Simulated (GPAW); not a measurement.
An input for GPAW 26.7.0 (Ga2O3 (R-3c)):

```python
import json
import numpy as np
from gpaw.mpi import world
from gpaw.response.g0w0 import G0W0

gw = G0W0('full.gpw',
    filename='gw',
    kpts=[0, 2],
    bands=(22, 26),
    ecut=48,
    nbands=73,
    integrate_gamma='WS',
    ppa=True,
    xc='rALDA',
    fxc_mode='GWG')
gw.calculate()
res = {mode: {k: v for k, v in r.items() if k != 'sigma_eskwn'}
       for mode, r in gw.all_results.items()}

if world.rank == 0:
    with open('result.json', 'w') as f:
        json.dump(res, f, default=lambda x: x.tolist())
```

```sh
mpirun -n 4 gpaw python run.py
```

The stored states that it reads are on a 4×4×4 mesh. Symmetry: R-3c, No. 167, trigonal system. Conventional cell: a = 4.997 Å, b = 4.997 Å, c = 13.451 Å, α = 90.00°, β = 90.00°, γ = 120.00°. Nearest to Ga lie 6 O at 1.93 to 2.08 Å. Nearest to O lie 4 Ga at 1.93 to 2.08 Å. Farther neighbours and most contacts between anions are not listed.

How long will it take on 4 MPI ranks of Arm Neoverse V2, shared host, and how much memory?

It took 3.1 min; on shared hardware allow 93 s to 6.2 min. Peak host memory was 3.7 GiB.

The screening grows as filled bands × empty bands × pairs of k points, times the square of the screening basis for the matrix.

[Paths, hosts, dates, memory and timing lines, banners, echoed tables and standing remarks are left out of the program output.]

[Logs are printed without paths, hosts, clocks, repeated set-up lines and the standing remarks that a program may print on its own settings, such as how far it seeks lower states.]

[Runs of the session that timed out or met a known fault of the program may be left out.]

[Hosts, paths, dates, database ids (printed as entryN), source tags and the programs' standing remarks are cut or masked in the printed files.]
